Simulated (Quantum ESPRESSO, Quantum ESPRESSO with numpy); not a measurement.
# CdS (Greenockite): band edges against volume, part 3 of 3

How do the gap and the masses of CdS (Greenockite) follow its volume? The cell was relaxed beforehand at this level; its volume lies 1.4 % under that of the starting entry.

Quantum ESPRESSO 7.5; DFT PBEsol, scalar-relativistic, plane waves, GBRV ultrasoft pseudopotentials.

So far, gap (eV): step 4 (band edges, V/V0 = 1) 1.06; step 8 (cell volume +2.0 %) 1.01; step 10 (cell volume -4.0 %) 1.14; step 12 (cell volume +4.0 %) 0.972; step 14 (cell volume -6.0 %) 1.18.

The database entry behind the starting cell differs from later determinations by our own check (about 0.35 % long), so it need not match the best structure at ambient conditions.

## (16) Band edges, V/V0 = 1.06

bands.in reads:

```
&control
  verbosity = 'high'
   calculation = 'bands'
   prefix = 'x'
   outdir = './tmp'
   pseudo_dir = './pseudo'
/
&system
  nbnd = 28
   ibrav = 0
   nat = 4
   ntyp = 2
   ecutwfc = 40.0
   ecutrho = 240.0
   occupations = 'smearing'
   smearing = 'gaussian'
   degauss = 0.001
/
&electrons
  diago_full_acc = .true.
  diago_thr_init = 1.0d-9
   conv_thr = 1.0d-10
   mixing_beta = 0.7
   electron_maxstep = 100
/
ATOMIC_SPECIES
 Cd    112.4140  Cd.upf
 S      32.0600  S.upf
CELL_PARAMETERS angstrom
     4.209056236    0.000000000    0.000000000
    -2.104528118    3.645149626    0.000000000
     0.000000000    0.000000000    6.845728084
ATOMIC_POSITIONS crystal
 Cd     0.333333333   0.666666667  -0.000788717
 Cd     0.666666667   0.333333333   0.499211283
 S      0.333333333   0.666666667   0.375788717
 S      0.666666667   0.333333333   0.875788717
K_POINTS crystal
 106
   0.000000000  0.000000000  0.000000000 1
   0.005359137 -0.002679568  0.000000000 1
   0.000000000  0.004641149  0.000000000 1
   0.000000000  0.000000000  0.008716252 1
   0.003789482  0.001387047  0.000000000 1
   0.003789482 -0.005176529  0.000000000 1
   0.003789482 -0.001894741  0.006163321 1
   0.003789482 -0.001894741 -0.006163321 1
      [... 98 more points cut here ...]
```

The run is started by

```bash
OMP_NUM_THREADS=1 mpirun -n 4 pw.x -nk 4 -in bands.in > bands.out
```

Log:

```text
[banner, memory and clock lines left out]
Program PWSCF v.7.5

     Atomic positions and unit cell read from directory:
     ./tmp/x.save/

     Message from routine setup:
     using ibrav=0 with symmetry is DISCOURAGED, use correct ibrav instead

     G-vector sticks info

     bravais-lattice index     =            0
     lattice parameter (alat)  =       7.9540  a.u.
     unit-cell volume          =     708.7880 (a.u.)^3
     number of atoms/cell      =            4
     number of atomic types    =            2
     number of electrons       =        36.00
[...]
12.2162  12.2169  14.5576  14.5602

          k = 0.0000 0.0054 0.0000 (  3015 PWs)   bands (ev):

[...]
12.2162  12.2169  14.5576  14.5602

          k = 0.0000 0.0000 0.0054 (  3015 PWs)   bands (ev):

[...]
12.2160  12.2160  14.5613  14.5613

     [... levels at further points cut ...]
          k = 0.0116-0.0116-0.0116 (  3010 PWs)   bands (ev):

[...]
-2.3240  -2.2445  -2.2441  -1.9435   0.6724   4.1008   4.1075   4.7584
     4.7998   4.8137   5.7771   7.3997  11.1456  11.1581  11.4475  12.1605
    12.2130  12.2188  14.5358  14.5585

     XML data file, pseudopotentials, collected wavefunctions
```

The job ended after 70 s (4 MPI ranks of Arm Neoverse N1, shared host; peak memory 0.13 GiB; 4.7 min of CPU time).

Principal masses from central differences at 0.008 and 0.03 1/Å; none where several bands meet, where no mass tensor could be fitted or where the gap at the point is too small for a parabola; 0.04 and 0.08 1/Å away from Γ, extrapolated to zero step, since the plane-wave count jumps with k. Band extrema:

```
      band  point  k1  k2  k3  valleys in the zone  degeneracy  E - E_VBM (eV)  direct gap there (eV)  m1 (m_e)  m2 (m_e)  m3 (m_e)  DOS mass of one valley (m_e)  conductivity mass (m_e)  non-parabolicity (1/eV)
conduction      Γ   0   0   0                    1           1            0.93                   0.93     0.102     0.108     0.108                         0.106                    0.106                        1
   valence      Γ   0   0   0                    1           2               0                   0.93         -         -         -                             -                        -                        -
```

The gap is 0.930 eV, -126 meV against the first member of the series.

## (17) Cell, V/V0 = 0.91

The cell differs from the one that the last finished run ended in (a 4.209 → 4.000 Å, b 4.209 → 4.000 Å, c 6.846 → 6.506 Å).

relax.in reads:

```
&control
   calculation = 'vc-relax'
   prefix = 'x'
   outdir = './tmp'
   pseudo_dir = './pseudo'
   tprnfor = .true.
   tstress = .true.
   forc_conv_thr = 1.5d-04
   etot_conv_thr = 1.0d-06
   nstep = 40
/
&system
   ibrav = 0
   nat = 4
   ntyp = 2
   ecutwfc = 40.0
   ecutrho = 240.0
   occupations = 'smearing'
   smearing = 'gaussian'
   degauss = 0.001
/
&electrons
   conv_thr = 1.0d-10
   mixing_beta = 0.7
   electron_maxstep = 100
/
&ions
/
&cell
   press_conv_thr = 0.1
   cell_dofree = 'shape'
/
ATOMIC_SPECIES
 Cd    112.4140  Cd.upf
 S      32.0600  S.upf
CELL_PARAMETERS angstrom
     4.000336922    0.000000000    0.000000000
    -2.000168461    3.464393398    0.000000000
     0.000000000    0.000000000    6.506261090
ATOMIC_POSITIONS crystal
 Cd     0.333333333   0.666666667  -0.000788717
 Cd     0.666666667   0.333333333   0.499211283
 S      0.333333333   0.666666667   0.375788717
 S      0.666666667   0.333333333   0.875788717
K_POINTS automatic
 6 6 4 0 0 0
```

The run is started by

```bash
OMP_NUM_THREADS=1 mpirun -n 4 pw.x -nk 4 -in relax.in > relax.out
```

Log:

```text
[banner, memory and clock lines left out]
Program PWSCF v.7.5

     Message from routine setup:
     using ibrav=0 with symmetry is DISCOURAGED, use correct ibrav instead

     G-vector sticks info

     bravais-lattice index     =            0
     lattice parameter (alat)  =       7.5595  a.u.
     unit-cell volume          =     608.4878 (a.u.)^3
     number of atoms/cell      =            4
     number of atomic types    =            2
[...]
Total force =     0.000054     Total SCF correction =     0.000000

     Computing stress (Cartesian axis) and pressure

     negative rho (up, down):  4.168E-02 0.000E+00
          total   stress  (Ry/bohr**3)                   (kbar)     P=       71.72
[...]
0.00000000   0.00048720   0.00000000            0.00       71.67        0.00
   0.00000000   0.00000000   0.00048817            0.00        0.00       71.81

     XML data file, charge density, pseudopotentials, collected wavefunctions
[key lines of the parts left out:]
!    total energy              =    -277.15938179 Ry
the Fermi energy is     7.7340 ev
convergence has been achieved in  16 iterations
```

The job ended after 2.1 min (4 MPI ranks; peak memory 0.13 GiB; 8.3 min of CPU time).

The pressure is 7.17 GPa.

## (18) Band edges, V/V0 = 0.91

bands.in reads:

```
&control
  verbosity = 'high'
   calculation = 'bands'
   prefix = 'x'
   outdir = './tmp'
   pseudo_dir = './pseudo'
/
&system
  nbnd = 28
   ibrav = 0
   nat = 4
   ntyp = 2
   ecutwfc = 40.0
   ecutrho = 240.0
   occupations = 'smearing'
   smearing = 'gaussian'
   degauss = 0.001
/
&electrons
  diago_full_acc = .true.
  diago_thr_init = 1.0d-9
   conv_thr = 1.0d-10
   mixing_beta = 0.7
   electron_maxstep = 100
/
ATOMIC_SPECIES
 Cd    112.4140  Cd.upf
 S      32.0600  S.upf
CELL_PARAMETERS angstrom
     3.997079960    0.000000000    0.000000000
    -1.998539980    3.461572787    0.000000000
     0.000000000    0.000000000    6.516868471
ATOMIC_POSITIONS crystal
 Cd     0.333333333   0.666666667  -0.000356016
 Cd     0.666666667   0.333333333   0.499643984
 S      0.333333333   0.666666667   0.375356016
 S      0.666666667   0.333333333   0.875356016
K_POINTS crystal
 106
   0.000000000  0.000000000  0.000000000 1
   0.005089240 -0.002544620  0.000000000 1
   0.000000000  0.004407411  0.000000000 1
   0.000000000  0.000000000  0.008297535 1
   0.003598636  0.001317192  0.000000000 1
   0.003598636 -0.004915829  0.000000000 1
   0.003598636 -0.001799318  0.005867243 1
   0.003598636 -0.001799318 -0.005867243 1
      [... 98 more points cut here ...]
```

The run is started by

```bash
OMP_NUM_THREADS=1 mpirun -n 4 pw.x -nk 4 -in bands.in > bands.out
```

Log:

```text
[banner, memory and clock lines left out]
Program PWSCF v.7.5

     Atomic positions and unit cell read from directory:
     ./tmp/x.save/
     Atomic positions from file used, from input discarded

     Message from routine setup:
     using ibrav=0 with symmetry is DISCOURAGED, use correct ibrav instead

     G-vector sticks info

     bravais-lattice index     =            0
     lattice parameter (alat)  =       7.5595  a.u.
     unit-cell volume          =     608.4878 (a.u.)^3
     number of atoms/cell      =            4
     number of atomic types    =            2
[...]
14.3247  14.6673  16.6659  16.6682

          k = 0.0000 0.0051 0.0000 (  2611 PWs)   bands (ev):

[...]
14.3247  14.6673  16.6659  16.6682

          k = 0.0000 0.0000 0.0051 (  2611 PWs)   bands (ev):

[...]
14.3238  14.6667  16.6694  16.6694

     [... levels at further points cut ...]
          k = 0.0110-0.0110-0.0110 (  2605 PWs)   bands (ev):

[...]
-0.7296  -0.6054  -0.6048  -0.1906   1.7051   5.8932   5.9004   6.7484
     6.8220   6.8362   8.1083   9.6043  13.1159  13.1292  13.3837  14.3156
    14.3268  14.6610  16.6458  16.6663

     XML data file, pseudopotentials, collected wavefunctions
```

Wall time 43 s (4 MPI ranks); peak memory 0.13 GiB; 2.9 min of CPU time.

Principal masses from central differences at 0.008 and 0.03 1/Å; none where several bands meet, where no mass tensor could be fitted or where the gap at the point is too small for a parabola; 0.04 and 0.08 1/Å away from Γ, extrapolated to zero step, since the plane-wave count jumps with k. Band extrema:

```
      band  point  k1  k2  k3  valleys in the zone  degeneracy  E - E_VBM (eV)  direct gap there (eV)  m1 (m_e)  m2 (m_e)  m3 (m_e)  DOS mass of one valley (m_e)  conductivity mass (m_e)  non-parabolicity (1/eV)
conduction      Γ   0   0   0                    1           1           1.244                  1.244     0.123     0.133     0.133                         0.129                    0.129                        -
   valence      Γ   0   0   0                    1           2               0                  1.244         -         -         -                             -                        -                        -
```

The gap is 1.244 eV, +188 meV against the first member of the series.

## (19) Cell, V/V0 = 0.88

The cell differs from the one that the last finished run ended in (a 3.997 → 3.956 Å, b 3.997 → 3.956 Å, c 6.517 → 6.434 Å).

Edit relax.in of step 17 so:

```diff
@@ -36,5 +36,5 @@
 CELL_PARAMETERS angstrom
-     4.000336922    0.000000000    0.000000000
-    -2.000168461    3.464393398    0.000000000
-     0.000000000    0.000000000    6.506261090
+     3.955885054    0.000000000    0.000000000
+    -1.977942527    3.425896952    0.000000000
+     0.000000000    0.000000000    6.433963316
 ATOMIC_POSITIONS crystal
```

The run is started by

```bash
OMP_NUM_THREADS=1 mpirun -n 4 pw.x -nk 4 -in relax.in > relax.out
```

Log:

```text
[banner, memory and clock lines left out]
Program PWSCF v.7.5

     Message from routine setup:
     using ibrav=0 with symmetry is DISCOURAGED, use correct ibrav instead

     G-vector sticks info

     bravais-lattice index     =            0
     lattice parameter (alat)  =       7.4755  a.u.
     unit-cell volume          =     588.4277 (a.u.)^3
     number of atoms/cell      =            4
     number of atomic types    =            2
[...]
Total force =     0.000009     Total SCF correction =     0.000000

     Computing stress (Cartesian axis) and pressure

     negative rho (up, down):  4.133E-02 0.000E+00
          total   stress  (Ry/bohr**3)                   (kbar)     P=      105.12
[...]
0.00000000   0.00071415  -0.00000000            0.00      105.06       -0.00
  -0.00000000  -0.00000000   0.00071538           -0.00       -0.00      105.24

     XML data file, charge density, pseudopotentials, collected wavefunctions
[key lines of the parts left out:]
!    total energy              =    -277.14706113 Ry
the Fermi energy is     8.1841 ev
convergence has been achieved in  16 iterations
```

It took 2.4 min on 4 MPI ranks; peak memory 0.13 GiB.

The pressure is 10.51 GPa.

## (20) Band edges, V/V0 = 0.88

bands.in reads:

```
&control
  verbosity = 'high'
   calculation = 'bands'
   prefix = 'x'
   outdir = './tmp'
   pseudo_dir = './pseudo'
/
&system
  nbnd = 28
   ibrav = 0
   nat = 4
   ntyp = 2
   ecutwfc = 40.0
   ecutrho = 240.0
   occupations = 'smearing'
   smearing = 'gaussian'
   degauss = 0.001
/
&electrons
  diago_full_acc = .true.
  diago_thr_init = 1.0d-9
   conv_thr = 1.0d-10
   mixing_beta = 0.7
   electron_maxstep = 100
/
ATOMIC_SPECIES
 Cd    112.4140  Cd.upf
 S      32.0600  S.upf
CELL_PARAMETERS angstrom
     3.949856419    0.000000000    0.000000000
    -1.974928209    3.420676000    0.000000000
     0.000000000    0.000000000    6.453618523
ATOMIC_POSITIONS crystal
 Cd     0.333333333   0.666666667  -0.000010817
 Cd     0.666666667   0.333333333   0.499989183
 S      0.333333333   0.666666667   0.375010817
 S      0.666666667   0.333333333   0.875010817
K_POINTS crystal
 106
   0.000000000  0.000000000  0.000000000 1
   0.005029113 -0.002514557  0.000000000 1
   0.000000000  0.004355340  0.000000000 1
   0.000000000  0.000000000  0.008217002 1
   0.003556120  0.001301630  0.000000000 1
   0.003556120 -0.004857751  0.000000000 1
   0.003556120 -0.001778060  0.005810298 1
   0.003556120 -0.001778060 -0.005810298 1
      [... 98 more points cut here ...]
```

The run is started by

```bash
OMP_NUM_THREADS=1 mpirun -n 4 pw.x -nk 4 -in bands.in > bands.out
```

Log:

```text
[banner, memory and clock lines left out]
Program PWSCF v.7.5

     Atomic positions and unit cell read from directory:
     ./tmp/x.save/
     Atomic positions from file used, from input discarded

     Message from routine setup:
     using ibrav=0 with symmetry is DISCOURAGED, use correct ibrav instead

     G-vector sticks info

     bravais-lattice index     =            0
     lattice parameter (alat)  =       7.4755  a.u.
     unit-cell volume          =     588.4277 (a.u.)^3
     number of atoms/cell      =            4
     number of atomic types    =            2
[...]
14.8299  15.2484  17.1782  17.1805

          k =-0.0000 0.0050-0.0000 (  2539 PWs)   bands (ev):

[...]
14.8299  15.2484  17.1782  17.1805

          k =-0.0000-0.0000 0.0050 (  2539 PWs)   bands (ev):

[...]
14.8289  15.2478  17.1816  17.1816

     [... levels at further points cut ...]
          k = 0.0109-0.0109-0.0109 (  2539 PWs)   bands (ev):

[...]
-0.3617  -0.2262  -0.2254   0.2123   1.9515   6.3362   6.3434   7.2348
     7.3225   7.3366   8.6670  10.1456  13.5944  13.6081  13.8255  14.8208
    14.8320  15.2418  17.1583  17.1786

     XML data file, pseudopotentials, collected wavefunctions
```

The job ended after 42 s (4 MPI ranks; peak memory 0.13 GiB; 2.8 min of CPU time).

Principal masses from central differences at 0.008 and 0.03 1/Å; none where several bands meet, where no mass tensor could be fitted or where the gap at the point is too small for a parabola; 0.04 and 0.08 1/Å away from Γ, extrapolated to zero step, since the plane-wave count jumps with k. Band extrema:

```
      band  point  k1  k2  k3  valleys in the zone  degeneracy  E - E_VBM (eV)  direct gap there (eV)  m1 (m_e)  m2 (m_e)  m3 (m_e)  DOS mass of one valley (m_e)  conductivity mass (m_e)  non-parabolicity (1/eV)
conduction      Γ   0   0   0                    1           1           1.303                  1.303     0.127     0.138     0.138                         0.134                    0.134                        -
   valence      Γ   0   0   0                    1           2               0                  1.303         -         -         -                             -                        -                        -
```

The gap is 1.303 eV, +246 meV against the first member of the series.

## (21) The series

This step: DFT PBEsol, scalar-relativistic, plane waves, GBRV ultrasoft pseudopotentials (Quantum ESPRESSO with numpy post-processing).

Volume imposed, shape and ions relaxed. Series, by row:

```
V/V0  strain of the first free axis  strain of the second free axis  pressure (GPa)  volume (Å³/atom)  gap (eV)  VBM  CBM  electron conductivity mass (m_e)  hole conductivity mass (m_e)  next valence level below the top (eV)
0.88                              -                               -           10.51              21.8     1.303    Γ    Γ                             0.134                          1.01                                 0.0918
0.91                              -                               -            7.17             22.54     1.244    Γ    Γ                             0.129                          1.06                                  0.077
0.94                              -                               -            4.35             23.29     1.182    Γ    Γ                             0.125                          1.11                                 0.0657
0.96                              -                               -            2.73             23.78     1.142    Γ    Γ                             0.122                          1.15                                 0.0573
0.98                              -                               -            1.27             24.28     1.099    Γ    Γ                             0.119                          1.18                                  0.053
   1                              -                               -           -0.03             24.77     1.056    Γ    Γ                             0.116                          1.22                                 0.0491
1.02                              -                               -            -1.2             25.27     1.014    Γ    Γ                             0.112                          1.25                                 0.0455
1.04                              -                               -           -2.24             25.76    0.9717    Γ    Γ                             0.109                          1.29                                 0.0422
1.06                              -                               -           -3.18             26.26      0.93    Γ    Γ                             0.106                          1.33                                 0.0392
```

## (22) What came out

```json
{"V/V0 = 0.88": "gap 1.303 eV, electron conductivity mass 0.134 mₑ, pressure 10.5 GPa", "V/V0 = 0.91": "gap 1.244 eV, electron conductivity mass 0.129 mₑ, pressure 7.2 GPa", "V/V0 = 0.94": "gap 1.182 eV, electron conductivity mass 0.125 mₑ, pressure 4.3 GPa", "V/V0 = 0.96": "gap 1.142 eV, electron conductivity mass 0.122 mₑ, pressure 2.7 GPa", "V/V0 = 0.98": "gap 1.099 eV, electron conductivity mass 0.119 mₑ, pressure 1.3 GPa", "V/V0 = 1": "gap 1.056 eV, electron conductivity mass 0.116 mₑ, pressure 0.0 GPa", "V/V0 = 1.02": "gap 1.014 eV, electron conductivity mass 0.112 mₑ, pressure -1.2 GPa", "V/V0 = 1.04": "gap 0.972 eV, electron conductivity mass 0.109 mₑ, pressure -2.2 GPa", "V/V0 = 1.06": "gap 0.930 eV, electron conductivity mass 0.106 mₑ, pressure -3.2 GPa"}
```

A parabola through the 5 volumes nearest rest with the conduction minimum at Γ gives dE_g/dlnV = -2.13 eV at V/V0 = 1, and the pressures give a bulk modulus of 62 GPa there, so the gap moves by 34 meV/GPa. The structure type is kept, and no dislocations or phase changes relieve the strain. Masses in the series are curvatures where the edge is a single band and thermal averages where it is degenerate or crowded, so they are not all alike in kind. Semilocal functionals usually give gaps that are too small, and light masses that are too light along with them. Spin–orbit coupling is left out, which can shift and split bands of the heavier elements.

[Launcher and loader lines and one remark on files are left out of these logs.]

[Logs are printed without paths, hosts, clocks, repeated set-up lines and the standing remarks that a program may print on its own settings, such as how far it seeks lower states.]

[Hosts, paths, dates, database ids (printed as entryN), source tags and the programs' standing remarks are cut or masked in the printed files.]
